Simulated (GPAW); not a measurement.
# Core-hole calculation of the S K edge in TaS2 (R-3m), part 3 of 3

Aim: the dependence of the S K near-edge features of TaS2 (R-3m) on volume.

GPAW 26.7.0; X-ray absorption from dipole matrix elements to empty bands, plane-wave PAW LDA.

So far. Step 4 (Spectrum with XCH, S atom 2): The total-energy difference is 2473.55 eV. One term is added: -16.82 eV, since the hole is spin-paired here and a spin-polarised one costs that much less in the free atom (computed apart). The photon energy is then 2456.73 eV. The functional leaves an error in such absolute values: in the free atom LDA prices this hole 9.1 eV below PBE (computed apart), and PBE is itself good to a few eV.

The database entry behind the starting cell has ideal inner coordinates that were not refined, so it need not match the best structure at ambient conditions.

### 8. Spectrum with XCH, S atom 2

Shorter bonds are expected to push antibonding states and scattering resonances up, and longer ones down; the cell is scaled to test that.

Changed against the first core-hole run: volume scale from 1 to 0.94.

Contents of xas.py:

```python
import numpy as np
from ase import Atoms
from ase.parallel import parprint, paropen
from gpaw import GPAW, PW, FermiDirac, Mixer, MixerDif, setup_paths
from gpaw.test import gen
setup_paths.insert(0, '.')
gen('S', name='fch1s', xcname='LDA', corehole=(1, 0, 1), write_xml=True)
from gpaw.mpi import world
world.barrier()

atoms = Atoms('Ta3S6',
    cell=[[-4.87833882, -2.81651023, 0],
     [4.87833882, -2.81651023, 0],
     [1.62611294, 0.93883674, 5.97220998]],
    scaled_positions=[[0, 0, 0],
     [0.66666667, 0.33333333, 0],
     [0.33333333, 0.66666667, 0],
     [0.75, 0, 0.25],
     [0.41666667, 0.33333333, 0.25],
     [0.08333333, 0.66666667, 0.25],
     [0.25, 0, 0.75],
     [0.91666667, 0.33333333, 0.75],
     [0.58333333, 0.66666667, 0.75]],
    pbc=True)
atoms.calc = calc = GPAW(legacy_gpaw=True, mode=PW(430), xc='LDA', setups={3: 'fch1s'},
    kpts={'size': (4, 4, 3), 'gamma': True}, occupations=FermiDirac(0.1),
    charge=-1, mixer=Mixer(0.1, 5, 50), maxiter=150,
    convergence={'density': 0.0001}, txt='scf.txt')
energy = atoms.get_potential_energy() + calc.get_reference_energy()
ef = calc.get_fermi_level()
out = dict(energy=energy, fermi=ef, forces=atoms.get_forces().tolist())
parprint(f'all-electron energy {energy:.4f} eV, Fermi level {ef:.4f} eV')
ev = np.array([[calc.get_eigenvalues(k, s) for k in range(len(calc.get_ibz_k_points()))] for s in range(calc.get_number_of_spins())])
out['homo'], out['lumo'], out['counts'] = ev[ev < ef].max(), ev[ev > ef].min(), sorted(set((ev < ef).sum((0, 2)).tolist()))
out['filled'] = (ev[:, 0] < ef).sum(1).tolist()

from ase.units import Ha
from gpaw.xas import dipole_matrix_elements
nb = int(calc.get_number_of_electrons() / 2) + 116
top, nb = nb, nb + 8 + nb // 12
nscf = calc.fixed_density(kpts={'size': (4, 4, 4), 'gamma': True}, nbands=nb,
    convergence={'bands': top, 'eigenstates': 1e-5}, maxiter=60, txt='nscf.txt')
cell = atoms.cell.array
ops = [cell.T @ U.T @ np.linalg.inv(cell.T) for U in nscf.wfs.kd.symmetry.op_scc]
E = np.arange(-6, 34, 0.1)
fwhm = np.interp(E, [4, 25], [0.9, 3.5])
Y, X, zero, highest = 0, 0, 1e9, 1e9
for spin in range(nscf.get_number_of_spins()):
    wfs = nscf.wfs
    A = dipole_matrix_elements(wfs.setups[3])
    eps = np.zeros((wfs.kd.nibzkpts, nb))
    d = np.zeros((3, A.shape[1], wfs.kd.nibzkpts, nb), complex)
    for kpt in wfs.kpt_u:
        if kpt.s == spin and 3 in kpt.P_ani:
            eps[kpt.k] = kpt.eps_n * Ha
            d[:, :, kpt.k] = (kpt.weight * wfs.nspins / 2) ** 0.5 * np.inner(A, kpt.P_ani[3])
    world.sum(eps)
    world.sum(d)
    T = np.einsum('amkn,bmkn->abkn', d, d.conj()).real
    T = sum(np.einsum('ai,ijkn,bj->abkn', R, T, R) for R in ops) / len(ops)
    empty = eps > ef
    zero, highest = min(zero, eps[empty].min()), min(highest, eps[:, top - 1].min())
    lines = [(eps, T, empty)] if spin == 0 else lines + [(eps, T, empty)]
for eps, T, empty in lines:
    f = np.einsum('aakn->akn', T).reshape(3, -1)
    x = eps.ravel() - zero
    w = np.interp(x, E, fwhm) / 2.35482
    g = np.exp(-0.5 * ((E[:, None] - x) / w) ** 2) / (w * (2 * np.pi) ** 0.5)
    Y = Y + (f * empty.ravel()) @ g.T
    X = X + (f * ~empty.ravel()) @ g.T
out.update(E=E.round(2).tolist(), xas=Y.tolist(), xes=X.tolist(), zero=zero, valid=highest - zero, nk=len(eps), nb=nb)
for i in range(0, len(E), 10):
    parprint(f'{E[i]:7.2f}', *(f'{v:10.3e}' for v in Y[:, i]))
import json
with paropen('out.json', 'w') as f:
    json.dump(out, f)
```

Started as:

```sh
> OMP_NUM_THREADS=1 mpirun -n 2 gpaw python xas.py
```

Numbers of over 12 decimals in the logs are rounded to 6 here.

Log:

```text
Input parameters:
  charge: -1
  convergence: {density: 0.0001}
  kpts: {gamma: True,
         size: (4, 4, 3)}
  maxiter: 150
  mixer: {backend: pulay,
          beta: 0.1,
          method: separate,
          nmaxold: 5,
          weight: 50}
  mode: {ecut: 430.0,
         name: pw}
  occupations: {fixmagmom: False,
                name: fermi-dirac,
                width: 0.1}
  setups: {3: fch1s}

Initialize ...

[...]
*p    :     0.277888
*d    :     0.000000
--------------------------------

Diagonalizing with gridspacing h=0.050

state   all-electron     PAW
-------------------------------
3s:      -1.141348    -1.142157
3p:      -0.722112    -0.722797
*d:                   -0.153507
*f:                   -0.016109
-------------------------------
all-electron energy -1334311.4798 eV, Fermi level 8.3928 eV
[...]
32.00  2.211e-06  2.196e-06  2.782e-06
  33.00  2.287e-06  2.271e-06  3.271e-06
[key lines of the parts left out:]
Converged after 18 iterations.
Dipole moment: (-0.134333, -0.077557, -0.234915) |e|*Ang
Free energy:    -82.113840
Fermi level: 8.39282
```

Elapsed: 4.3 min, on 2 MPI ranks of Arm Neoverse V2, shared host; peak memory 0.53 GiB; 8.5 min of CPU time.

| E (eV) | first run | this run |
| --- | --- | --- |
| -2.0 | 0.00 | 0.00 |
| -1.0 | 0.00 | 0.00 |
| 0.0 | 0.46 | 0.46 |
| 1.0 | 1.04 | 0.99 |
| 2.0 | 0.73 | 0.78 |
| 3.0 | 1.09 | 0.82 |
| 4.0 | 1.48 | 1.61 |
| 5.0 | 0.84 | 0.79 |
| 6.0 | 1.10 | 0.90 |
| 7.0 | 0.93 | 1.10 |
| 8.0 | 1.14 | 1.13 |
| 9.0 | 1.35 | 1.32 |
| 10.0 | 1.35 | 1.30 |
| 11.0 | 1.30 | 1.32 |
| 12.0 | 0.99 | 1.12 |
| 13.0 | 0.78 | 0.86 |
| 14.0 | 0.71 | 0.78 |
| 15.0 | 0.73 | 0.75 |
| 16.0 | 0.87 | 0.84 |
| 17.0 | 0.91 | 0.95 |
| 18.0 | 0.87 | 0.91 |
| 19.0 | 0.87 | 0.87 |
| 20.0 | 0.90 | 0.89 |
| 21.0 | 0.93 | 0.91 |
| 22.0 | 0.94 | 0.92 |
| 23.0 | 0.89 | 0.91 |
| 24.0 | 0.78 | 0.85 |
| 25.0 | 0.69 | 0.74 |
| 26.0 | 0.68 | 0.67 |
| 27.0 | 0.71 | 0.66 |
| 28.0 | 0.76 | 0.69 |
| 29.0 | 0.83 | 0.73 |
| 30.0 | 0.89 | 0.79 |
| 31.0 | 0.96 | 0.86 |
| 32.0 | 1.04 | 0.93 |

Against the first run the r.m.s. difference is 10 %. The highest intensity below 16 eV goes from 3.6 eV (1.81) to 3.9 eV (1.64).

The photon energy of the zero moves by -0.01 eV.

### 9. Reference energy of the supercell

The cell changes for the next run, so it gets a reference energy of its own.

The cell differs from the one that the last finished run ended in (a 5.633 → 5.863 Å, b 5.633 → 5.863 Å, c 6.260 → 6.516 Å).

Contents of scf.py:

```python
import numpy as np
from ase import Atoms
from ase.parallel import parprint, paropen
from gpaw import GPAW, PW, FermiDirac, Mixer, MixerDif, setup_paths
from gpaw.test import gen
setup_paths.insert(0, '.')
gen('S', name='nch1s', xcname='LDA', corehole=(1, 0, 0), write_xml=True)
from gpaw.mpi import world
world.barrier()

atoms = Atoms('Ta3S6',
    cell=[[-5.07767186, -2.93159521, 0],
     [5.07767186, -2.93159521, 0],
     [1.69255729, 0.9771984, 6.21623951]],
    scaled_positions=[[0, 0, 0],
     [0.66666667, 0.33333333, 0],
     [0.33333333, 0.66666667, 0],
     [0.75, 0, 0.25],
     [0.41666667, 0.33333333, 0.25],
     [0.08333333, 0.66666667, 0.25],
     [0.25, 0, 0.75],
     [0.91666667, 0.33333333, 0.75],
     [0.58333333, 0.66666667, 0.75]],
    pbc=True)
atoms.calc = calc = GPAW(legacy_gpaw=True, mode=PW(430), xc='LDA', setups={3: 'nch1s'},
    kpts={'size': (4, 4, 3), 'gamma': True}, occupations=FermiDirac(0.1),
    charge=0, mixer=Mixer(0.1, 5, 50), maxiter=150,
    convergence={'density': 0.0001}, txt='scf.txt')
energy = atoms.get_potential_energy() + calc.get_reference_energy()
ef = calc.get_fermi_level()
out = dict(energy=energy, fermi=ef, forces=atoms.get_forces().tolist())
parprint(f'all-electron energy {energy:.4f} eV, Fermi level {ef:.4f} eV')
ev = np.array([[calc.get_eigenvalues(k, s) for k in range(len(calc.get_ibz_k_points()))] for s in range(calc.get_number_of_spins())])
out['homo'], out['lumo'], out['counts'] = ev[ev < ef].max(), ev[ev > ef].min(), sorted(set((ev < ef).sum((0, 2)).tolist()))
out['filled'] = (ev[:, 0] < ef).sum(1).tolist()
import json
with paropen('out.json', 'w') as f:
    json.dump(out, f)
```

Started as:

```sh
> OMP_NUM_THREADS=1 mpirun -n 2 gpaw python scf.py
```

Log:

```text
Input parameters:
  convergence: {density: 0.0001}
  kpts: {gamma: True,
         size: (4, 4, 3)}
  maxiter: 150
  mixer: {backend: pulay,
          beta: 0.1,
          method: separate,
          nmaxold: 5,
          weight: 50}
  mode: {ecut: 430.0,
         name: pw}
  occupations: {fixmagmom: False,
                name: fermi-dirac,
                width: 0.1}
  setups: {3: nch1s}

Initialize ...

[...]
3s(2) :    -0.634959     1.191395
*s    :     0.365041
3p(4) :    -0.261139     0.997058
*p    :     0.738861
*d    :     0.000000
--------------------------------

Diagonalizing with gridspacing h=0.050

state   all-electron     PAW
-------------------------------
3s:      -0.634959    -0.635587
3p:      -0.261139    -0.261554
*d:                    0.043150
*f:                    0.074695
-------------------------------
all-electron energy -1336784.8738 eV, Fermi level 6.7189 eV
[key lines of the parts left out:]
Converged after 17 iterations.
Dipole moment: (-0.000000, -0.000000, -0.000000) |e|*Ang
Free energy:    -70.466307
Fermi level: 6.71891
```

It took 54 s on 2 MPI ranks; peak memory 0.28 GiB.

Reference energy: -1336784.874 eV with the cores included.

### 10. Spectrum with XCH, S atom 2

Shorter bonds are expected to push antibonding states and scattering resonances up, and longer ones down; the cell is scaled to test that.

Changed against the first core-hole run: volume scale from 1 to 1.06.

Changes to xas.py since step 8:

```diff
@@ -11,5 +11,5 @@
 atoms = Atoms('Ta3S6',
-    cell=[[-4.87833882, -2.81651023, 0],
-     [4.87833882, -2.81651023, 0],
-     [1.62611294, 0.93883674, 5.97220998]],
+    cell=[[-5.07767186, -2.93159521, 0],
+     [5.07767186, -2.93159521, 0],
+     [1.69255729, 0.9771984, 6.21623951]],
     scaled_positions=[[0, 0, 0],
@@ -38,3 +38,3 @@
 from gpaw.xas import dipole_matrix_elements
-nb = int(calc.get_number_of_electrons() / 2) + 116
+nb = int(calc.get_number_of_electrons() / 2) + 128
 top, nb = nb, nb + 8 + nb // 12
```

Started as:

```sh
> OMP_NUM_THREADS=1 mpirun -n 2 gpaw python xas.py
```

Log:

```text
Input parameters:
  charge: -1
  convergence: {density: 0.0001}
  kpts: {gamma: True,
         size: (4, 4, 3)}
  maxiter: 150
  mixer: {backend: pulay,
          beta: 0.1,
          method: separate,
          nmaxold: 5,
          weight: 50}
  mode: {ecut: 430.0,
         name: pw}
  occupations: {fixmagmom: False,
                name: fermi-dirac,
                width: 0.1}
  setups: {3: fch1s}

Initialize ...

[...]
*p    :     0.277888
*d    :     0.000000
--------------------------------

Diagonalizing with gridspacing h=0.050

state   all-electron     PAW
-------------------------------
3s:      -1.141348    -1.142157
3p:      -0.722112    -0.722797
*d:                   -0.153507
*f:                   -0.016109
-------------------------------
all-electron energy -1334311.3284 eV, Fermi level 6.9382 eV
[...]
32.00  2.440e-06  2.449e-06  3.650e-06
  33.00  2.537e-06  2.554e-06  3.562e-06
[key lines of the parts left out:]
Converged after 16 iterations.
Dipole moment: (-0.160951, -0.092925, -0.276949) |e|*Ang
Free energy:    -81.973480
Fermi level: 6.93816
```

Elapsed: 5 min, on 2 MPI ranks; peak memory 0.59 GiB.

| E (eV) | first run | this run |
| --- | --- | --- |
| -2.0 | 0.00 | 0.00 |
| -1.0 | 0.00 | 0.00 |
| 0.0 | 0.46 | 0.52 |
| 1.0 | 1.04 | 1.09 |
| 2.0 | 0.73 | 0.70 |
| 3.0 | 1.09 | 1.56 |
| 4.0 | 1.48 | 1.21 |
| 5.0 | 0.84 | 0.90 |
| 6.0 | 1.10 | 1.18 |
| 7.0 | 0.93 | 0.70 |
| 8.0 | 1.14 | 1.23 |
| 9.0 | 1.35 | 1.38 |
| 10.0 | 1.35 | 1.39 |
| 11.0 | 1.30 | 1.22 |
| 12.0 | 0.99 | 0.85 |
| 13.0 | 0.78 | 0.71 |
| 14.0 | 0.71 | 0.67 |
| 15.0 | 0.73 | 0.76 |
| 16.0 | 0.87 | 0.88 |
| 17.0 | 0.91 | 0.86 |
| 18.0 | 0.87 | 0.85 |
| 19.0 | 0.87 | 0.89 |
| 20.0 | 0.90 | 0.93 |
| 21.0 | 0.93 | 0.96 |
| 22.0 | 0.94 | 0.93 |
| 23.0 | 0.89 | 0.82 |
| 24.0 | 0.78 | 0.72 |
| 25.0 | 0.69 | 0.69 |
| 26.0 | 0.68 | 0.73 |
| 27.0 | 0.71 | 0.78 |
| 28.0 | 0.76 | 0.85 |
| 29.0 | 0.83 | 0.91 |
| 30.0 | 0.89 | 0.98 |
| 31.0 | 0.96 | 1.05 |
| 32.0 | 1.04 | 1.11 |

The scaled spectrum changes by 11 % r.m.s. The highest intensity below 16 eV goes from 3.6 eV (1.81) to 3.4 eV (1.98).

The photon energy of the zero moves by -0.01 eV.

### 11. The volumes side by side

| volume | nearest distance (Å) | shift of the zero (eV) | maximum 1 (eV above own zero) | maximum 2 (eV above own zero) | maximum 3 (eV above own zero) | maximum 4 (eV above own zero) |
| --- | --- | --- | --- | --- | --- | --- |
| 0.91 | 2.373 | -0.02 | 1.2 | 4.0 | 7.4 | 10.4 |
| 0.94 | 2.399 | -0.01 | 1.5 | 3.9 | 6.7 | 10.8 |
| 1 | 2.449 | +0.00 | 1.3 | 3.6 | 6.3 | 10.4 |
| 1.06 | 2.497 | -0.01 | 1.1 | 3.4 | 5.9 | 9.9 |

The curves, each shifted by its zero's change so that they share one photon-energy axis, counted from the zero at V × 1:

| E (eV) | V × 0.91 | V × 0.94 | V × 1 | V × 1.06 |
| --- | --- | --- | --- | --- |
| -2.0 | 0.00 | 0.00 | 0.00 | 0.00 |
| -1.0 | 0.01 | 0.00 | 0.00 | 0.00 |
| 0.0 | 0.51 | 0.47 | 0.46 | 0.52 |
| 1.0 | 1.05 | 0.99 | 1.04 | 1.09 |
| 2.0 | 0.77 | 0.77 | 0.73 | 0.70 |
| 3.0 | 0.73 | 0.82 | 1.09 | 1.58 |
| 4.0 | 1.54 | 1.61 | 1.48 | 1.21 |
| 5.0 | 0.84 | 0.79 | 0.84 | 0.90 |
| 6.0 | 0.75 | 0.90 | 1.10 | 1.18 |
| 7.0 | 1.15 | 1.10 | 0.93 | 0.70 |
| 8.0 | 1.16 | 1.14 | 1.14 | 1.24 |
| 9.0 | 1.29 | 1.32 | 1.35 | 1.38 |
| 10.0 | 1.33 | 1.30 | 1.35 | 1.39 |
| 11.0 | 1.30 | 1.32 | 1.30 | 1.22 |
| 12.0 | 1.12 | 1.12 | 0.99 | 0.85 |
| 13.0 | 0.97 | 0.86 | 0.78 | 0.70 |
| 14.0 | 0.81 | 0.78 | 0.71 | 0.67 |
| 15.0 | 0.74 | 0.75 | 0.73 | 0.76 |
| 16.0 | 0.84 | 0.84 | 0.87 | 0.88 |
| 17.0 | 0.96 | 0.95 | 0.91 | 0.86 |
| 18.0 | 0.94 | 0.91 | 0.87 | 0.85 |
| 19.0 | 0.88 | 0.87 | 0.87 | 0.89 |
| 20.0 | 0.89 | 0.89 | 0.90 | 0.93 |
| 21.0 | 0.91 | 0.91 | 0.93 | 0.96 |
| 22.0 | 0.92 | 0.92 | 0.94 | 0.93 |
| 23.0 | 0.91 | 0.91 | 0.89 | 0.82 |
| 24.0 | 0.86 | 0.85 | 0.78 | 0.72 |
| 25.0 | 0.78 | 0.74 | 0.69 | 0.69 |
| 26.0 | 0.70 | 0.67 | 0.68 | 0.73 |
| 27.0 | 0.64 | 0.66 | 0.71 | 0.78 |
| 28.0 | 0.65 | 0.69 | 0.76 | 0.85 |
| 29.0 | 0.70 | 0.74 | 0.83 | 0.91 |
| 30.0 | 0.75 | 0.79 | 0.89 | 0.98 |
| 31.0 | 0.81 | 0.86 | 0.96 | 1.05 |
| 32.0 | 0.87 | 0.93 | 1.04 | 1.11 |

### 12. What came out

```json
{
  "absorber and edge": "S K, atom 2 of the ground-state input (counted from 1)",
  "surroundings": "3 Ta at 2.45 Å (pyramidal, site symmetry 3m)",
  "highest intensity below 16 eV": "3.6 eV above the zero, height 1.81",
  "photon energy of the zero, with the added terms": "2456.7 eV (raw 2473.6 eV; LDA puts this hole about 9 eV below PBE, itself good to a few eV)"
}
```

From V × 0.91 to V × 1.06 the nearest distance grows by 0.124 Å and the zero moves by +0.01 eV. Above their own zero, the maxima move from 1.2 to 1.1 eV, from 4.0 to 3.4 eV, from 7.4 to 5.9 eV and from 10.4 to 9.9 eV. The meshes differ between volumes, which adds to the changes. The S K edge of atom 2, with 3 Ta at 2.45 Å (pyramidal, site symmetry 3m), has its highest intensity of the first 16 eV at 3.6 eV above the zero, near 2460 eV in photon energy (LDA puts this hole about 9 eV below PBE, itself good to a few eV), 1.8 times the mean level of the first 20 eV (Gaussian full width 0.9 eV up to 4 eV, rising linearly to 3.5 eV at 25 eV). At the S K edge of atom 2 polarisation matters most near 3.5 eV, where the curves differ by 1.2 on this scale. The primitive cell holds an odd number of electrons, so a spin-paired run has to come out metallic; that is right for a metal, but some such compounds are magnetic or distorted insulators. The holes are only 5.8 Å apart, so the shape is probably not converged with cell size; no larger cell was run here. The mesh is coarse (0.33 Å⁻¹ between points), so small maxima may be mesh ripples. The structure is a published determination, not relaxed.

[Banner, clock and machine lines of the logs are left out without a mark of their own.]

[Logs are printed without paths, hosts, clocks, repeated set-up lines and the standing remarks that a program may print on its own settings, such as how far it seeks lower states.]

[Hosts, paths, dates, database ids (printed as entryN), source tags and the programs' standing remarks are cut or masked in the printed files.]

[Lists of maxima count a maximum above −3 eV only where it reaches 4 % of the highest in the window and stands out from its surroundings by 2 % of it (1.5 % where it reaches 55 %); shoulders and weaker maxima are passed over, and of the rest the first, up to two pre-edge ones and the few strongest are named.]
